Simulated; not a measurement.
# Charge state −1 of Al_P in AlPO4 (P3_121)

Wanted: the geometry of Al_P at charge −1 in AlPO4 (P3_121), and the states that it brings. We take a cell of 72 host atoms with 1 P taken out and 1 Al put in.

Program: an electronic-structure code. Level of theory: plane-wave PAW DFT, PBEsol; relaxation and single points of a defect supercell at fixed charge in a uniform background. Results are calculated unless marked as measured.

## (1) The structure

The cell holds 72 atoms: 13 Al, 11 P and 48 O. Cell: a = 9.958 Å, b = 9.958 Å, c = 11.022 Å, α = 90.0°, β = 90.0°, γ = 120.0°. It derives from AlPO4 (space group P3_121). Nearest the centre at fractional (0.266, 0.266, 0.500): Al6 at 0.00 Å, O10 at 1.54 Å, O8 at 1.54 Å, O13 at 1.54 Å, O18 at 1.54 Å, Al1 at 3.11 Å, Al2 at 3.11 Å, Al38 at 3.11 Å. The cell carries charge −1.

Screening for the image-charge correction: ε∞ = (2.41, 2.41, 2.45), ε0 = 4.71, from a response run on this crystal (DFPT, PBEsol) at that run's own cell.

The cell's shortest repeat is 10.0 Å.

The total moment is held at 1 μB.

## (2) Relaxation, PBEsol

Each atom starts 0.05 Å or so off its site in a random direction: a symmetric start keeps its symmetry, and would miss off-centre moves and Jahn–Teller distortions. Forces are taken at one point at (¼, ¼, ¼). The cell holds 1 electron more than the neutral one, with a uniform background that keeps it neutral on the whole. The electron count is odd, so at least one spin is unpaired; this run locks the moment at 1 μB.

qm1_M1.relax/input.yaml reads:

```yaml
crystal:
  lattice:
    - [9.957685, 6.0e-08, 0.0]
    - [-4.97884255, 8.62360814, 0.0]
    - [0.0, 0.0, 11.02217119]
  atoms:
    - { symbol: Al, position: [0.23358586, 0.0, 0.33333333] }
    - { symbol: Al, position: [0.0, 0.23358586, 0.66666667] }
    - { symbol: Al, position: [0.26641414, 0.26641414, 0.0] }
    - { symbol: P, position: [0.23366027, 0.0, 0.83333333] }
    - { symbol: P, position: [0.0, 0.23366027, 0.16666667] }
    - { symbol: Al, position: [0.26633973, 0.26633973, 0.5] }
    - { symbol: O, position: [0.12864731, 0.20722959, 0.11620082] }
    - { symbol: O, position: [0.29277041, 0.42141772, 0.44953416] }
    - { symbol: O, position: [0.07858228, 0.37135269, 0.78286749] }
    - { symbol: O, position: [0.42141772, 0.29277041, 0.55046584] }
    - { symbol: O, position: [0.37135269, 0.07858228, 0.21713251] }
    - { symbol: O, position: [0.20722959, 0.12864731, 0.88379918] }
    - { symbol: O, position: [0.20768201, 0.14553231, 0.3975139] }
    - { symbol: O, position: [0.35446769, 0.0621497, 0.73084723] }
    - { symbol: O, position: [0.4378503, 0.29231799, 0.06418056] }
    - { symbol: O, position: [0.0621497, 0.35446769, 0.26915277] }
    - { symbol: O, position: [0.29231799, 0.4378503, 0.93581944] }
    - { symbol: O, position: [0.14553231, 0.20768201, 0.6024861] }
    - { symbol: Al, position: [0.23358586, 0.5, 0.33333333] }
    - { symbol: Al, position: [0.0, 0.73358586, 0.66666667] }
    - { symbol: Al, position: [0.26641414, 0.76641414, 0.0] }
    - { symbol: P, position: [0.23366027, 0.5, 0.83333333] }
    - { symbol: P, position: [0.0, 0.73366027, 0.16666667] }
    - { symbol: P, position: [0.26633973, 0.76633973, 0.5] }
    - { symbol: O, position: [0.12864731, 0.70722959, 0.11620082] }
    - { symbol: O, position: [0.29277041, 0.92141772, 0.44953416] }
    - { symbol: O, position: [0.07858228, 0.87135269, 0.78286749] }
    - { symbol: O, position: [0.42141772, 0.79277041, 0.55046584] }
    - { symbol: O, position: [0.37135269, 0.57858228, 0.21713251] }
    - { symbol: O, position: [0.20722959, 0.62864731, 0.88379918] }
    - { symbol: O, position: [0.20768201, 0.64553231, 0.3975139] }
    - { symbol: O, position: [0.35446769, 0.5621497, 0.73084723] }
    - { symbol: O, position: [0.4378503, 0.79231799, 0.06418056] }
    - { symbol: O, position: [0.0621497, 0.85446769, 0.26915277] }
    - { symbol: O, position: [0.29231799, 0.9378503, 0.93581944] }
    - { symbol: O, position: [0.14553231, 0.70768201, 0.6024861] }
    - { symbol: Al, position: [0.73358586, 0.0, 0.33333333] }
    - { symbol: Al, position: [0.5, 0.23358586, 0.66666667] }
    - { symbol: Al, position: [0.76641414, 0.26641414, 0.0] }
    - { symbol: P, position: [0.73366027, 0.0, 0.83333333] }
    - { symbol: P, position: [0.5, 0.23366027, 0.16666667] }
    - { symbol: P, position: [0.76633973, 0.26633973, 0.5] }
    - { symbol: O, position: [0.62864731, 0.20722959, 0.11620082] }
    - { symbol: O, position: [0.79277041, 0.42141772, 0.44953416] }
    - { symbol: O, position: [0.57858228, 0.37135269, 0.78286749] }
    - { symbol: O, position: [0.92141772, 0.29277041, 0.55046584] }
    - { symbol: O, position: [0.87135269, 0.07858228, 0.21713251] }
    - { symbol: O, position: [0.70722959, 0.12864731, 0.88379918] }
    - { symbol: O, position: [0.70768201, 0.14553231, 0.3975139] }
    - { symbol: O, position: [0.85446769, 0.0621497, 0.73084723] }
    - { symbol: O, position: [0.9378503, 0.29231799, 0.06418056] }
    - { symbol: O, position: [0.5621497, 0.35446769, 0.26915277] }
    - { symbol: O, position: [0.79231799, 0.4378503, 0.93581944] }
    - { symbol: O, position: [0.64553231, 0.20768201, 0.6024861] }
    - { symbol: Al, position: [0.73358586, 0.5, 0.33333333] }
    - { symbol: Al, position: [0.5, 0.73358586, 0.66666667] }
    - { symbol: Al, position: [0.76641414, 0.76641414, 0.0] }
    - { symbol: P, position: [0.73366027, 0.5, 0.83333333] }
    - { symbol: P, position: [0.5, 0.73366027, 0.16666667] }
    - { symbol: P, position: [0.76633973, 0.76633973, 0.5] }
    - { symbol: O, position: [0.62864731, 0.70722959, 0.11620082] }
    - { symbol: O, position: [0.79277041, 0.92141772, 0.44953416] }
    - { symbol: O, position: [0.57858228, 0.87135269, 0.78286749] }
    - { symbol: O, position: [0.92141772, 0.79277041, 0.55046584] }
    - { symbol: O, position: [0.87135269, 0.57858228, 0.21713251] }
    - { symbol: O, position: [0.70722959, 0.62864731, 0.88379918] }
    - { symbol: O, position: [0.70768201, 0.64553231, 0.3975139] }
    - { symbol: O, position: [0.85446769, 0.5621497, 0.73084723] }
    - { symbol: O, position: [0.9378503, 0.79231799, 0.06418056] }
    - { symbol: O, position: [0.5621497, 0.85446769, 0.26915277] }
    - { symbol: O, position: [0.79231799, 0.9378503, 0.93581944] }
    - { symbol: O, position: [0.64553231, 0.70768201, 0.6024861] }
  host:
    repeats: [2, 2, 1]
    atoms:
      - { symbol: Al, position: [0.46717172, 0.0, 0.33333333] }
      - { symbol: Al, position: [0.0, 0.46717172, 0.66666667] }
      # ... 16 more atoms of the perfect host
total_charge: -1
basis:
  ecutwfc: 420
  xc_grid: 2
hamiltonian:
  xc: pbesol
kpoints:
  mp_grid: { grid: [1, 1, 1], shift: [0.25, 0.25, 0.25] }
magnetization:
  spin_polarized: true
  initial_magnetization: 1
  spin_locking: { lock_magnetization: hard }
scf:
  occupations: { method: fixed }
  max_iter: 60
output:
  forces: true
  charged_corrections:
    epsilon: [2.41, 2.41, 2.45]
    static_epsilon: 4.71
    defect_position: [0.26634, 0.26634, 0.5]
relax:
  f_tol: 0.02
  max_steps: 80
  random_displacement: { amplitude: 0.05, seed: 2735 }
checkpoint:
  write: "../qm1_M1.relax.run"
  compress: false
  write_wavefunctions: true
  write_every: 100000
```

Started as:

```console
> dft run input.yaml --threads 4 --pin off --max-ram 7536MiB --backend cpu --events-out ev --progress --plain --runs-dir out
```

Numbers of over 12 decimals in the logs are rounded to 6 here.

The program printed:

```text
[... repeated set-up lines and file paths are left out, and long positions are rounded to six places ...]
Engine: dft, aarch64-unknown-linux-gnu
Pseudopotentials: kind: paw
Pseudopotential: Al, paw, valence charge 3, recommended cutoff 420 eV (normal), Al.paw
Pseudopotential: P, paw, valence charge 5, recommended cutoff 420 eV (normal), P.paw
Pseudopotential: O, paw, valence charge 6, recommended cutoff 420 eV (normal), O.paw
Functional definition: PBEsol
  exchange = pbesol_x
  correlation = pbesol_c
Crystal: 72 atoms, lattice volume = 946.487 Å³
Basis set: ecut = 420 eV, 18493 PW (Γ), exchange–correlation on 144×144×150 points (8 copies of the dense FFT grid, shifted against one another)
Bands: 264, of which v1, the nominal top of the filled ones, is band 192 counted from 1 (191 counted from 0)
Symmetry: 1 space group operations
k-points: 1
Non-local potential: Al, projectors of the file, l = 0: 2, l = 1: 2, l = 2: 1
Non-local potential: P, projectors of the file, l = 0: 2, l = 1: 2, l = 2: 2
Non-local potential: O, projectors of the file, l = 0: 2, l = 1: 2, l = 2: 1
PAW form: soft (Blöchl's): semilocal exchange-correlation on the pseudo side does not see the compensation charge
PAW frozen core: Al, regenerated for the run's functional, and the local potential with it (the file was generated under x = pbe(κ = 0.804, μ = 0.219515), c = pbe(β = 0.066725))
PAW frozen core: P, regenerated for the run's functional, and the local potential with it (the file was generated under x = pbe(κ = 0.804, μ = 0.219515), c = pbe(β = 0.066725))
PAW frozen core: O, regenerated for the run's functional, and the local potential with it (the file was generated under x = pbe(κ = 0.804, μ = 0.219515), c = pbe(β = 0.066725))
PAW one-centre angular grid: Al, 110 points (default); XC on 64 Gauss nodes
PAW one-centre angular grid: P, 110 points (default); XC on 64 Gauss nodes
PAW one-centre angular grid: O, 110 points (default); XC on 64 Gauss nodes
Initial density: superposition of atomic densities (chi_scale 0.1, normalization cell, long waves kept (reshape's long-wave potential 0.04 eV rms))
Starting moments: Σ|m| = 1 μB on 72 of 72 sites
Initial wavefunctions: pseudopotential atomic-orbital guess
Functional: x = pbesol(κ = 0.804, μ = 0.123457), c = pbesol(β = 0.046)
SCF iter   1: F=—  HF=-41973.913539 eV  |F-HF|=—  |Δ(HF+E_count)|=         —  Δρ=5.91e-2 (↑5.91e-2 ↓5.88e-2)  dr2=1.31e2  dr2_m=1.67e-1  M=1.000 μB ∫|m|=1.022 μB  β_m=0.30  ethr=3.10e-3  ⟨swp⟩=6.0  Hψ=1726  notcnv=0  defer=136
preconditioner: auto → Resta (q_TF=auto, 2.346 Å⁻¹)  ε∞=2.8  [insulator: Δε(μ)=0.050 eV  Ē_g=17.672 eV  n_scr=212 (ndim 8)  ℏωp=23.6 eV  f_vac=0.011  ε∞_Penn≈2.8]
spin=Collinear: Resta preconditioning applied to the charge; magnetization (m = ρ↑ − ρ↓) channel mixes plain (no charge-response kernel on spin).
SCF iter   2: F=—  HF=-41943.478778 eV  |F-HF|=—  |Δ(HF+E_count)|=    3.04e1  Δρ=3.04e-2 (↑2.77e-2 ↓3.04e-2)  dr2=2.74e1  dr2_m=4.66e-1  M=1.000 μB ∫|m|=1.086 μB  β_m=0.40  ethr=3.10e-3  ⟨swp⟩=3.0  Hψ=942  notcnv=0  defer=139
SCF iter   3: F=—  HF=-41937.868234 eV  |F-HF|=—  |Δ(HF+E_count)|=    5.61e0  Δρ=2.35e-2 (↑1.41e-2 ↓2.35e-2)  dr2=8.81e0  dr2_m=6.18e-1  M=1.000 μB ∫|m|=1.107 μB  β_m=0.42  ethr=3.10e-3  ⟨swp⟩=3.0  Hψ=896  notcnv=0  defer=139
SCF iter   4: F=—  HF=-41937.032493 eV  |F-HF|=—  |Δ(HF+E_count)|=   8.36e-1  Δρ=1.33e-2 (↑9.13e-3 ↓1.33e-2)  dr2=3.08e0  dr2_m=1.56e-1  M=1.000 μB ∫|m|=1.083 μB  β_m=0.43  ethr=2.30e-3  ⟨swp⟩=2.5  Hψ=844  notcnv=0  defer=141
SCF iter   5: F=—  HF=-41936.698580 eV  |F-HF|=—  |Δ(HF+E_count)|=   3.34e-1  Δρ=6.22e-3 (↑3.97e-3 ↓6.22e-3)  dr2=5.80e-1  dr2_m=5.17e-2  M=1.000 μB ∫|m|=1.074 μB  β_m=0.47  ethr=8.05e-4  ⟨swp⟩=3.0  Hψ=770  notcnv=0  defer=141
SCF iter   6: F=—  HF=-41936.719355 eV  |F-HF|=—  |Δ(HF+E_count)|=   2.08e-2  Δρ=4.91e-3 (↑1.37e-3 ↓4.91e-3)  dr2=2.04e-1  dr2_m=4.70e-2  M=1.000 μB ∫|m|=1.086 μB  β_m=0.56  ethr=1.51e-4  ⟨swp⟩=3.0  Hψ=631  notcnv=0  defer=141
SCF iter   7: F=—  HF=-41936.746245 eV  |F-HF|=—  |Δ(HF+E_count)|=   2.69e-2  Δρ=3.43e-3 (↑7.66e-4 ↓3.43e-3)  dr2=1.57e-1  dr2_m=2.16e-2  M=1.000 μB ∫|m|=1.083 μB  β_m=0.50  ethr=5.32e-5  ⟨swp⟩=3.0  Hψ=775  notcnv=0  defer=141
SCF iter   8: F=—  HF=-41936.745870 eV  |F-HF|=—  |Δ(HF+E_count)|=   3.75e-4  Δρ=1.94e-3 (↑3.60e-4 ↓1.94e-3)  dr2=4.56e-2  dr2_m=7.61e-3  M=1.000 μB ∫|m|=1.081 μB  β_m=0.53  ethr=4.09e-5  ⟨swp⟩=2.0  Hψ=413  notcnv=0  defer=141
SCF iter   9: F=—  HF=-41936.749471 eV  |F-HF|=—  |Δ(HF+E_count)|=   3.60e-3  Δρ=2.90e-3 (↑2.58e-4 ↓2.90e-3)  dr2=8.98e-2  dr2_m=1.73e-2  M=1.000 μB ∫|m|=1.085 μB  β_m=0.36  ethr=1.19e-5  ⟨swp⟩=3.0  Hψ=599  notcnv=0  defer=141
SCF iter  10: F=—  HF=-41936.748790 eV  |F-HF|=—  |Δ(HF+E_count)|=   6.80e-4  Δρ=1.16e-3 (↑1.21e-4 ↓1.16e-3)  dr2=1.48e-2  dr2_m=2.78e-3  M=1.000 μB ∫|m|=1.084 μB  β_m=0.35  ethr=1.19e-5  ⟨swp⟩=2.0  Hψ=411  notcnv=0  defer=141
SCF iter  11: F=—  HF=-41936.749150 eV  |F-HF|=—  |Δ(HF+E_count)|=   3.59e-4  Δρ=5.18e-4 (↑6.03e-5 ↓5.18e-4)  dr2=2.64e-3  dr2_m=6.03e-4  M=1.000 μB ∫|m|=1.085 μB  β_m=0.42  ethr=3.87e-6  ⟨swp⟩=2.5  Hψ=549  notcnv=0  defer=141
[...]
greatest PAW one-centre occupation: 0.876 electrons in one spin orbital (limit 2), on the O atom at site 17 (counted from 0), in its partial waves of l = 0
relax step   1: F+E_penalty+E_count = -41936.74796605 eV  Δ(F+E_penalty+E_count) = +0.000e0 eV  max|allowed force component| = 8.741e0 eV/Å  Δτ_max = 0.0000 Å  (17 SCF iters, dr2 threshold 1.00e-5 eV, accepted)
[...]
relax step   2: F+E_penalty+E_count = -41940.44234500 eV  Δ(F+E_penalty+E_count) = -3.694e0 eV  max|allowed force component| = 4.467e0 eV/Å  Δτ_max = 0.0905 Å  (13 SCF iters, dr2 threshold 1.00e-4 eV, accepted)
relax step   3: F+E_penalty+E_count = -41942.66689214 eV  Δ(F+E_penalty+E_count) = -2.225e0 eV  max|allowed force component| = 1.311e0 eV/Å  Δτ_max = 0.2000 Å  (12 SCF iters, dr2 threshold 1.00e-4 eV, accepted)
relax step   4: F+E_penalty+E_count = -41942.91170449 eV  Δ(F+E_penalty+E_count) = -2.448e-1 eV  max|allowed force component| = 1.514e-1 eV/Å  Δτ_max = 0.1534 Å  (10 SCF iters, dr2 threshold 1.00e-4 eV, accepted)
relax step   5: F+E_penalty+E_count = -41942.92540371 eV  Δ(F+E_penalty+E_count) = -1.370e-2 eV  max|allowed force component| = 7.270e-2 eV/Å  Δτ_max = 0.0389 Å  (11 SCF iters, dr2 threshold 1.43e-6 eV, accepted)
relax step   6: F+E_penalty+E_count = -41942.92750284 eV  Δ(F+E_penalty+E_count) = -2.099e-3 eV  max|allowed force component| = 2.815e-2 eV/Å  Δτ_max = 0.0241 Å  (14 SCF iters, accepted)
[...]
relax step   7: F+E_penalty+E_count = -41942.92797547 eV  Δ(F+E_penalty+E_count) = -4.726e-4 eV  max|allowed force component| = 1.299e-2 eV/Å  Δτ_max = 0.0063 Å  (10 SCF iters, accepted)
NSCF: frozen V_eff on 1 k-points
the band table was solved once a step of the walk had ended and its energy, with any forces and stress, was formed, with the checks that follow a solve (2825 applications of the Hamiltonian). They found nothing against the state; [...]
SCF converged after 10 iterations
Stability checked in part: among states of this total moment the steps that led to this state did not find it unstable. No probe was made; neither looks for a lower state of another moment (fixed_total_moment; see scf.lower_state_search)
Magnetization: 1.0000 μB (192.0000 up, 191.0000 down)
Absolute magnetization: 1.0970 μB (∫|ρ↑−ρ↓|, with the PAW one-centre terms)
Spin contamination: 0.0026 ħ² per cell (⟨S²⟩ above its minimum at these occupations)
Per-site moments (μB) at R_I (Å): [(-0.000265, 0.706595), (-0.000264233, 0.706611), (-3.772461118877209e-6, 0.720020), [... 69 left out ...]
Free energy (F): -41942.927975 eV
Harris-Foulkes:  -41942.927975 eV  (|F-HF|=1.02e-10)
Internal energy: -41942.927975 eV  (E = F + TS)
E sigma→0 (E₀):  -41942.927975 eV
Fermi energy:    2.795219 (↑ 2.567251, ↓ 2.795219) eV
--- Per-component energies (eV) ---
  E_band       = -1848.016709
  E_kinetic    = 9726.204300
  E_local      = -24666.740732  (includes V_loc(G=0)·N_el)
  E_nonlocal   = 2794.908622
  E_hartree    = 8886.780110
  E_xc         = -4717.495725
  E_vxc        = -5580.382488  (∫ρ·V_xc dr)
  E_paw        = -19362.824044  (= ΣΔE_a)
  E_vpaw       = -1895.689939  (= ΣTr[D̂ρ^β])
  E_aug_tail   = 0.121207  (compensation charges beyond the density's cutoff)
  E_ewald      = -14606.331397
  E_core_change = 2.449684  (= ΣΔE_core)
  E_smearing   = -0.000000  (= −TS)
  E_closure    = -0.000000  (closes the sum)
  E_deformation_potential = -11.276752  (in the stress; not in F)
  Σ components = -41942.927975   (vs F -41942.927975, Δ=0.00e0)
--- Forces (eV/Å), atoms counted from 1 ---
  atom   1  Al     0.00773777    -0.00006325    -0.00006837
  atom   2  Al    -0.00297309     0.00709893    -0.00109716
  [... 3 atoms left out ...]
  atom   6  Al     0.00634877     0.01226226    -0.00043888
  [... 1 atom left out ...]
  atom   8  O     -0.00725850    -0.00746802    -0.01035649
  [... 1 atom left out ...]
  atom  10  O     -0.00169043    -0.01022559     0.01040904
  [... 2 atoms left out ...]
  atom  13  O     -0.00411792    -0.00064063    -0.00069931
  [... 4 atoms left out ...]
  atom  18  O      0.00221211    -0.00376846     0.00194345
  atom  19  Al     0.00640796    -0.00123134     0.01245714
  [... 18 atoms left out ...]
  atom  38  Al    -0.00438132     0.00544196    -0.01298661
  [... 7 atoms left out ...]
  atom  46  O      0.00547785    -0.00211053     0.00090755
  [... 26 atoms left out ...]
  max |Σ_I F_I| component: 2.55e-5 eV/Å
--- Charged-cell corrections in eV (Makov–Payne, q = -1.000 e, ε = 4.710) ---
  F (periodic)     = -41942.927975  (uncorrected; the corrections below are reported, never added to it)
  E_corr1          = +0.440740  (monopole, q²α_M/2εL)
  F Makov-Payne    = -41942.487235  (F + E_corr1; no measured alignment; for a localised charge, not one spread in a band: unchecked)
  no potential alignment in this run, which stands beside a crystal: run the host's input off dft write-host-input, and read the two finished runs by dft place-levels (neither reads a slab, a wire or a sheet, whose cell leaves a vacuum)
--- Band table (eV) ---
  k-point 0 ↑: bands = ["-18.2398", "-18.1783", "-18.1683", "-18.1399", [... 256 left out ...] "13.4426", "13.4957", "13.5370", "13.5902"]
  k-point 0 ↓: bands = ["-18.2386", "-18.1767", "-18.1663", "-18.1386", [... 256 left out ...] "13.4544", "13.5008", "13.5453", "13.5972"]
--- Relaxed structure (7 steps of the walk, 7 accepted, 0 SCFs on fresh bases) ---
  F+E_penalty+E_count = -41942.92797547 eV   max|allowed force component| = 1.299e-2 eV/Å
  atoms:
    - { symbol: Al, position: [0.227495, 0.005472, 0.331639] }
    - { symbol: Al, position: [0.005135, 0.227571, 0.668398] }
    [... 3 atoms left out ...]
    - { symbol: Al, position: [0.285335, 0.285551, 0.500055] }
    [... 1 atom left out ...]
    - { symbol: O, position: [0.307340, 0.462515, 0.457008] }
    [... 1 atom left out ...]
    - { symbol: O, position: [0.462245, 0.307460, 0.543135] }
    [... 2 atoms left out ...]
    - { symbol: O, position: [0.200408, 0.153268, 0.381217] }
    [... 4 atoms left out ...]
    - { symbol: O, position: [0.152959, 0.200523, 0.618818] }
    - { symbol: Al, position: [0.233921, 0.511114, 0.336350] }
    [... 18 atoms left out ...]
    - { symbol: Al, position: [0.510896, 0.233870, 0.663648] }
    [... 7 atoms left out ...]
    - { symbol: O, position: [0.931284, 0.288305, 0.547922] }
    [... 26 atoms left out ...]
```

The job ended after 3.6 min (4 threads of Arm Neoverse V1, shared host; peak memory 2.8 GiB; 14 min of CPU time).

Relaxation path:

```csv
step,energy less that of the first step (eV),largest force component (eV/Å)
1,0.0000,8.7413
2,-3.6944,4.4673
3,-5.9189,1.3112
4,-6.1637,0.1514
5,-6.1774,0.0727
6,-6.1795,0.0281
7,-6.1800,0.0130
```

The atoms that moved most (Å, from the sites as typed, ahead of the random displacement, the mean shift of all atoms taken out):

```csv
atom,dx,dy,dz,length
O8,-0.061,0.350,0.082,0.364
O10,0.332,0.122,-0.081,0.363
O13,-0.113,0.062,-0.180,0.221
O18,0.108,-0.066,0.180,0.220
O31,-0.131,0.127,-0.101,0.209
O54,0.175,-0.050,0.099,0.207
Al6,0.092,0.161,0.001,0.185
O45,0.103,-0.073,0.053,0.137
```

The largest force component ends at 0.0130 eV/Å, within the tolerance of 0.02 eV/Å. The energy fell by 6.18 eV, counted from the randomly displaced start.

Neighbours of Al6 at the end:

```csv
atom,distance (Å)
O10,1.730
O8,1.730
O18,1.747
O13,1.747
Al19,3.117
Al38,3.117
Al1,3.154
Al2,3.154
```

(Continued in part 2 of 2.)

[Logs are printed without paths, hosts, clocks, repeated set-up lines and the standing remarks that a program may print on its own settings, such as how far it seeks lower states.]

[Hosts, paths, dates, database ids (printed as entryN), source tags and the programs' standing remarks are cut or masked in the printed files.]

[A defect's name tells the site on which it was built; relaxed atoms can leave that site.]

[For some hosts the program warned that the k-mesh of the response run may be too coarse for force constants and the static dielectric constant; such warnings are not shown here.]
